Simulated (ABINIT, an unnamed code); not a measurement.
**K2Te (Fm-3m): changed settings of a GW run in ABINIT**

Aim: change inputs of a GW run on K2Te (Fm-3m) and see what moves.

Calculated with ABINIT 10.8.3; LDA and many-body steps on it, plane waves.

The database entry behind the starting cell differs from later determinations by our own check (0.1 to 0.3 % short, probably kX units), so it need not match the best structure at ambient conditions.

## Step 1: The starting structure

It takes space group Fm-3m (No. 225, cubic). Conventional cell: a = 8.152 Å, b = 8.152 Å, c = 8.152 Å, α = 90.00°, β = 90.00°, γ = 90.00°. K has 4 Te at 3.53 Å nearest. Nearest to Te lie 8 K at 3.53 Å. Farther neighbours and most contacts between anions are not listed.

The cell and positions come from the Crystallography Open Database and are kept as given unless a step says otherwise. Spin-orbit coupling is left out unless a step names it.

## Step 2: Screening, 2×2×2 mesh, 110 bands, screening to 114.3 eV

This step: ABINIT 10.8.3; RPA screening on LDA, plane waves, norm-conserving pseudopotentials.

The RPA dielectric matrix is built and inverted for each q.

run.abi reads:

```
acell 3*1.0 Angstrom
rprim 
  -0.000000000000 4.076000000000 4.076000000000
  4.076000000000 -0.000000000000 4.076000000000
  4.076000000000 4.076000000000 -0.000000000000
ntypat 2
znucl 19 52
natom 3
typat 1 1 2
xred 
  0.250000000000 0.250000000000 0.250000000000
  0.750000000000 0.750000000000 0.750000000000
  0.000000000000 0.000000000000 0.000000000000
pp_dirpath "pseudos"
pseudos "K.upf, Te.upf"
ecut 39
ngkpt 2 2 2
nshiftk 1
shiftk 0 0 0
kptopt 1
chksymbreak 0
istwfk *1
occopt 1
irdwfk 1
optdriver 3
nband 110
ecuteps 4.2
inclvkb 2
awtr 1
symchi 1
indata_prefix "in"
outdata_prefix "out"
tmpdata_prefix "tmp"
```

The run is started by

```console
> OMP_NUM_THREADS=1 mpirun -n 4 abinit run.abi > log
```

Log:

```text
.Version 10.8.3 of ABINIT. v10.8.2 released Aug 2026.

 Symmetries : space group Fm -3 m (#225); Bravais cF (face-center cubic)
[... echo of the input left out ...]
== DATASET  1 ==================================================================
-   mpi_nproc: 4, omp_nthreads: 1 (-1 if OMP is not activated)

--- !DatasetInfo
iteration_state: {dtset: 1, }
dimensions: {natom: 3, nkpt: 3, mband: 110, nsppol: 1, nspinor: 1, nspden: 1, mpw: 10777, }
cutoff_energies: {ecut:  39.0, pawecutdg:  -1.0, }
electrons: {nelect:   4.20000000E+01, charge:   0.00000000E+00, occopt:   1.00000000E+00, tsmear:   1.00000000E-02, }

 SCREENING: Calculation of the susceptibility and dielectric matrices

 Based on a program developped by R.W. Godby, V. Olevano, G. Onida, and L. Reining.
 Incorporated in ABINIT by V. Olevano, G.-M. Rignanese, and M. Torrent.
.Using double precision arithmetic ; gwpc =  8

[... cell and pseudopotentials left out ...]
--------------------------------------------------------------------------------

 ==== K-mesh for the wavefunctions ====
 Number of points in the irreducible wedge :     3
[... list of points left out ...]
 Together with 48 symmetry operations and time-reversal symmetry
 yields     8 points in the full Brillouin Zone.

 ==== Q-mesh for the screening function ====
 Number of points in the irreducible wedge :     3
[... list of points left out ...]
 Together with 48 symmetry operations and time-reversal symmetry
 yields     8 points in the full Brillouin Zone.

 setmesh: FFT mesh size selected  =    45x   45x   45
          total number of points  =        91125

 vcoul_init : cutoff-mode = AUXILIARY_FUNCTION
 q-points for optical limit:   1
     1)      0.000010    0.000020    0.000030

- screening: taking advantage of time-reversal symmetry
- Maximum band index for partially occupied states nbvw = 21
- Remaining bands to be divided among processors   nbcw = 89
- Number of bands treated by each node ~22

 Number of electrons calculated from density =   42.0000; Expected =   42.0000
 average of density, n =  0.045954
 r_s =    1.7319
 omega_plasma =   20.6783 [eV]

 calculating chi0 at frequencies [eV] :
  1    0.000000E+00    0.000000E+00
  2    0.000000E+00    2.067834E+01

--------------------------------------------------------------------------------
  q-point number  1        q = ( 0.000000, 0.000000, 0.000000) [r.l.u.]
--------------------------------------------------------------------------------
[... chi0 elements left out ...]
 For q-point:  0.000010 0.000020 0.000030
  dielectric constant =   4.7979
  dielectric constant without local fields =   5.9917

  Average fulfillment of the sum rule on Im[epsilon] for q-point    1 :     45.51  [%]
[... wings left out ...]
  q-point number  2        q = ( 0.500000, 0.000000, 0.000000) [r.l.u.]
--------------------------------------------------------------------------------
[... chi0 elements left out ...]
  Average fulfillment of the sum rule on Im[epsilon] for q-point    2 :     50.25  [%]

 [... 1 further q-points ...]
```

The job ended after 22 s (4 MPI ranks of Intel Xeon Platinum 8259CL at 2.50GHz (Skylake/Cascade Lake), shared host; peak memory 1.4 GiB; 89 s of CPU time).

This step gave:

```yaml
eps_infinity_with_local_fields_on_this_mesh_along_the_program_s_q_direction: 4.798
the_same_without_local_fields: 5.992
plasma_frequency: 20.68 eV
plane_waves_in_the_screening_matrix: 339
```

Local fields lower ε∞ by 20 %. On a Γ-centred mesh this coarse the value itself is usually too large, while a short band sum pulls it down.

## Step 3: Base

The self-energy is evaluated for the states that the input lists, and the levels follow from it, in one-shot runs by the linearised quasiparticle equation.

This step: G0W0 on LDA, plane waves, norm-conserving pseudopotentials.

run.abi, as its differences from that of step 2:

```diff
@@ -24,8 +24,17 @@
 irdwfk 1
-optdriver 3
+optdriver 4
 nband 110
+gwcalctyp 0
+ecutsigx 39
+symsigma 1
+nkptgw 2
+kptgw 
+  0.5000000000 0.0000000000 0.0000000000
+  0.0000000000 0.0000000000 0.0000000000
+bdgw 
+  20 23
+  19 24
 ecuteps 4.2
-inclvkb 2
-awtr 1
-symchi 1
+irdscr 1
+ppmodel 1
 indata_prefix "in"
```

Log:

```text
.Version 10.8.3 of ABINIT. v10.8.2 released Aug 2026.

 Symmetries : space group Fm -3 m (#225); Bravais cF (face-center cubic)
[... echo of the input left out ...]
== DATASET  1 ==================================================================
-   mpi_nproc: 4, omp_nthreads: 1 (-1 if OMP is not activated)

--- !DatasetInfo
iteration_state: {dtset: 1, }
dimensions: {natom: 3, nkpt: 3, mband: 110, nsppol: 1, nspinor: 1, nspden: 1, mpw: 10777, }
cutoff_energies: {ecut:  39.0, pawecutdg:  -1.0, }
electrons: {nelect:   4.20000000E+01, charge:   0.00000000E+00, occopt:   1.00000000E+00, tsmear:   1.00000000E-02, }

 SIGMA: Calculation of the GW corrections

 Based on a program developped by R.W. Godby, V. Olevano, G. Onida, and L. Reining.
 Incorporated in ABINIT by V. Olevano, G.-M. Rignanese, and M. Torrent.
.Using double precision arithmetic ; gwpc =  8

[... cell and pseudopotentials left out ...]
--------------------------------------------------------------------------------

 ==== K-mesh for the wavefunctions ====
 Number of points in the irreducible wedge :     3
[... list of points left out ...]
 Together with 48 symmetry operations and time-reversal symmetry
 yields     8 points in the full Brillouin Zone.

 ==== Q-mesh for screening function ====
 Number of points in the irreducible wedge :     3
[... list of points left out ...]
 Together with 48 symmetry operations and time-reversal symmetry
 yields     8 points in the full Brillouin Zone.

 vcoul_init : cutoff-mode = AUXILIARY_FUNCTION
 q-points for optical limit:   1
     1)      0.000010    0.000020    0.000030
 setmesh: FFT mesh size selected  =    64x   64x   64
          total number of points  =       262144

 Number of electrons calculated from density =   42.0000; Expected =   42.0000
 average of density, n =  0.045954
 r_s =    1.7319
 omega_plasma =   20.6783 [eV]

 === KS Band Gaps ===
  >>>> For spin  1
   Minimum direct gap =   2.0205 [eV], located at k-point      :   0.0000  0.0000  0.0000
   Fundamental gap    =   1.9619 [eV], Top of valence bands at :   0.5000  0.0000  0.0000
                                       Bottom of conduction at :   0.0000  0.0000  0.0000
 SIGMA fundamental parameters:
 PLASMON POLE MODEL  1
 number of plane-waves for SigmaX                10777
 number of plane-waves for SigmaC and W            339
 number of plane-waves for wavefunctions         10777
 number of bands                                   110
 number of independent spin polarizations            1
 number of spinorial components                      1
 number of k-points in IBZ                           3
 number of q-points in IBZ                           3
 number of symmetry operations                      48
 number of k-points in BZ                            8
 number of q-points in BZ                            8
 number of frequencies for dSigma/dE                 9
 frequency step for dSigma/dE [eV]                0.25
 number of omega for Sigma on real axis              0
 max omega for Sigma on real axis  [eV]           0.00
 zcut for avoiding poles [eV]                     0.10

 EPSILON^-1 parameters (SCR file):
 dimension of the eps^-1 matrix on file            339
 dimension of the eps^-1 matrix used               339
 number of plane-waves for wavefunctions         10777
 number of bands                                   110
 number of q-points in IBZ                           3
 number of frequencies                               2
 number of real frequencies                          1
 number of imag frequencies                          1

 matrix elements of self-energy operator (all in [eV])

 Perturbative Calculation

--- !SelfEnergy_ee
iteration_state: {dtset: 1, }
kpoint     : [   0.500,    0.000,    0.000, ]
spin       : 1
KS_gap     :    3.786
QP_gap     :    5.203
Delta_QP_KS:    1.417
data: !SigmaeeData |
     Band     E0 <VxcDFT>   SigX SigC(E0)      Z dSigC/dE  Sig(E)    E-E0       E
       20   1.353 -11.612 -13.582   1.447   0.794  -0.260 -12.027  -0.416   0.937
       21   1.353 -11.612 -13.582   1.447   0.794  -0.260 -12.027  -0.416   0.937
       22   5.139  -7.490  -3.309  -2.965   0.824  -0.214  -6.489   1.001   6.140
       23   5.844  -7.187  -3.302  -2.890   0.822  -0.217  -6.369   0.818   6.662

--- !SelfEnergy_ee
iteration_state: {dtset: 1, }
kpoint     : [   0.000,    0.000,    0.000, ]
spin       : 1
KS_gap     :    2.020
QP_gap     :    3.269
Delta_QP_KS:    1.248
data: !SigmaeeData |
     Band     E0 <VxcDFT>   SigX SigC(E0)      Z dSigC/dE  Sig(E)    E-E0       E
       19   1.294 -11.435 -13.380   1.434   0.794  -0.259 -11.841  -0.406   0.888
       20   1.294 -11.435 -13.380   1.434   0.794  -0.259 -11.841  -0.406   0.888
       21   1.294 -11.435 -13.380   1.434   0.794  -0.259 -11.841  -0.406   0.888
       22   3.315  -6.857  -3.076  -2.766   0.830  -0.205  -6.015   0.842   4.157
       23   6.207  -8.430  -3.601  -3.022   0.820  -0.219  -6.948   1.483   7.689
       24   6.207  -8.430  -3.601  -3.022   0.820  -0.219  -6.948   1.483   7.689

== END DATASET(S) ==============================================================
================================================================================

 -outvars: echo values of variables after computation  --------
           etotal      0.0000000000E+00
            nband         110
             nkpt           3
          spgroup         225
 [... the other variables as echoed above ...]

 Calculation completed.
```

Run time: 14 s. Hardware: 4 MPI ranks; peak memory 1.4 GiB.

Numbers from this step:

```yaml
g0w0_gap_on_the_points_computed: 3.220 eV
starting_gap_on_the_mesh: 1.962 eV
k_of_the_valence_top: 0.5, 0, 0
k_of_the_conduction_bottom: 0, 0, 0
z_at_the_valence_top: 0.794
z_at_the_conduction_bottom: 0.83
least_direct_g0w0_gap_on_the_computed_points: 3.269 eV
```

The gap on the mesh goes from 1.96 eV to 3.22 eV, a correction of +1.26 eV.

## Step 4: Exchange cutoff of one hartree

run.abi, as its differences from that of step 3:

```diff
@@ -27,3 +27,3 @@
 gwcalctyp 0
-ecutsigx 39
+ecutsigx 1
 symsigma 1
```

Log:

```text
.Version 10.8.3 of ABINIT. v10.8.2 released Aug 2026.

 Symmetries : space group Fm -3 m (#225); Bravais cF (face-center cubic)
[... echo of the input left out ...]
== DATASET  1 ==================================================================
-   mpi_nproc: 4, omp_nthreads: 1 (-1 if OMP is not activated)

--- !DatasetInfo
iteration_state: {dtset: 1, }
dimensions: {natom: 3, nkpt: 3, mband: 110, nsppol: 1, nspinor: 1, nspden: 1, mpw: 10777, }
cutoff_energies: {ecut:  39.0, pawecutdg:  -1.0, }
electrons: {nelect:   4.20000000E+01, charge:   0.00000000E+00, occopt:   1.00000000E+00, tsmear:   1.00000000E-02, }

 SIGMA: Calculation of the GW corrections

 Based on a program developped by R.W. Godby, V. Olevano, G. Onida, and L. Reining.
 Incorporated in ABINIT by V. Olevano, G.-M. Rignanese, and M. Torrent.
.Using double precision arithmetic ; gwpc =  8

[... cell and pseudopotentials left out ...]
--------------------------------------------------------------------------------

 ==== K-mesh for the wavefunctions ====
 Number of points in the irreducible wedge :     3
[... list of points left out ...]
 Together with 48 symmetry operations and time-reversal symmetry
 yields     8 points in the full Brillouin Zone.

 ==== Q-mesh for screening function ====
 Number of points in the irreducible wedge :     3
[... list of points left out ...]
 Together with 48 symmetry operations and time-reversal symmetry
 yields     8 points in the full Brillouin Zone.

 vcoul_init : cutoff-mode = AUXILIARY_FUNCTION
 q-points for optical limit:   1
     1)      0.000010    0.000020    0.000030
 setmesh: FFT mesh size selected  =    36x   36x   36
          total number of points  =        46656

 Number of electrons calculated from density =   42.0000; Expected =   42.0000
[...]
number of omega for Sigma on real axis              0
 max omega for Sigma on real axis  [eV]           0.00
 zcut for avoiding poles [eV]                     0.10

 EPSILON^-1 parameters (SCR file):
 dimension of the eps^-1 matrix on file            339
 dimension of the eps^-1 matrix used                59
 number of plane-waves for wavefunctions         10777
 number of bands                                   110
 number of q-points in IBZ                           3
 number of frequencies                               2
 number of real frequencies                          1
 number of imag frequencies                          1

 matrix elements of self-energy operator (all in [eV])

 Perturbative Calculation

--- !SelfEnergy_ee
iteration_state: {dtset: 1, }
kpoint     : [   0.500,    0.000,    0.000, ]
spin       : 1
KS_gap     :    3.786
QP_gap     :    4.434
Delta_QP_KS:    0.648
data: !SigmaeeData |
     Band     E0 <VxcDFT>   SigX SigC(E0)      Z dSigC/dE  Sig(E)    E-E0       E
       20   1.353 -11.612 -11.648   1.586   0.801  -0.248 -10.370   1.242   2.595
       21   1.353 -11.612 -11.648   1.586   0.801  -0.248 -10.370   1.242   2.595
       22   5.139  -7.490  -2.159  -3.040   0.825  -0.213  -5.600   1.890   7.029
[...]
--- !SelfEnergy_ee
iteration_state: {dtset: 1, }
kpoint     : [   0.000,    0.000,    0.000, ]
spin       : 1
KS_gap     :    2.020
QP_gap     :    2.513
Delta_QP_KS:    0.492
data: !SigmaeeData |
     Band     E0 <VxcDFT>   SigX SigC(E0)      Z dSigC/dE  Sig(E)    E-E0       E
[...]
23   6.207  -8.430  -2.442  -3.107   0.823  -0.216  -6.060   2.370   8.577
       24   6.207  -8.430  -2.442  -3.107   0.823  -0.216  -6.060   2.370   8.577

== END DATASET(S) ==============================================================
================================================================================

 -outvars: echo values of variables after computation  --------
           etotal      0.0000000000E+00
            nband         110
             nkpt           3
          spgroup         225
 [... the other variables as echoed above ...]

 Calculation completed.
```

The job ended after 5.9 s (4 MPI ranks; peak memory 0.29 GiB).

The run ended normally, though the input holds a fault or crude settings.

The fault put into this input: exchange cutoff of one hartree. It printed a gap of 2.39 eV, an artefact of the input.

## Step 5: The runs together

Times are wall times on 4 MPI ranks of Intel Xeon Platinum 8259CL at 2.50GHz (Skylake/Cascade Lake), shared host, good to a factor of about two. A run's time includes the screening step that it read.

```csv
run,mesh,bands,screening cutoff (eV),DFT gap (eV),gap on the mesh (eV),direct (eV),ε∞ used,time
base,2×2×2,110,114.3,1.962,3.220,3.269,4.80,37 s
```

## Step 6: Summary of results

```json
{
 "base": "3.220 eV",
 "known limits": "not at the basis limit; no spin-orbit coupling; coarse k mesh"
}
```

**Reading.** Bands and cutoff are finite, so the gap is not at the basis limit. The miss can reach some tenths of an eV and take either sign; the mesh is an error of its own. In the G0W0 run levels were corrected at 2 k points alone, so a gap called «on the mesh» is the least over those, and an edge elsewhere would be missed. The 2×2×2 mesh is coarse for this cell, which bears on the long-range parts of exchange and screening. The many-body steps are scalar-relativistic: spin-orbit coupling is not in them.

[Paths, hosts, dates, memory and timing lines, banners, echoed tables and standing remarks are left out of the program output.]

[Logs are printed without paths, hosts, clocks, repeated set-up lines and the standing remarks that a program may print on its own settings, such as how far it seeks lower states.]

[Runs of the session that timed out or met a known fault of the program may be left out.]

[Hosts, paths, dates, database ids (printed as entryN), source tags and the programs' standing remarks are cut or masked in the printed files.]

[G0W0 gaps are taken among the corrected bands and points alone; a level outside them can change the order at an edge.]

[Where the unnamed code stands beside ABINIT at settings called matched, ABINIT's density can come from a denser mesh and the files from another edition; pairs whose starting gaps differed by over 0.03 eV were left out, so agreement reads better than it is.]
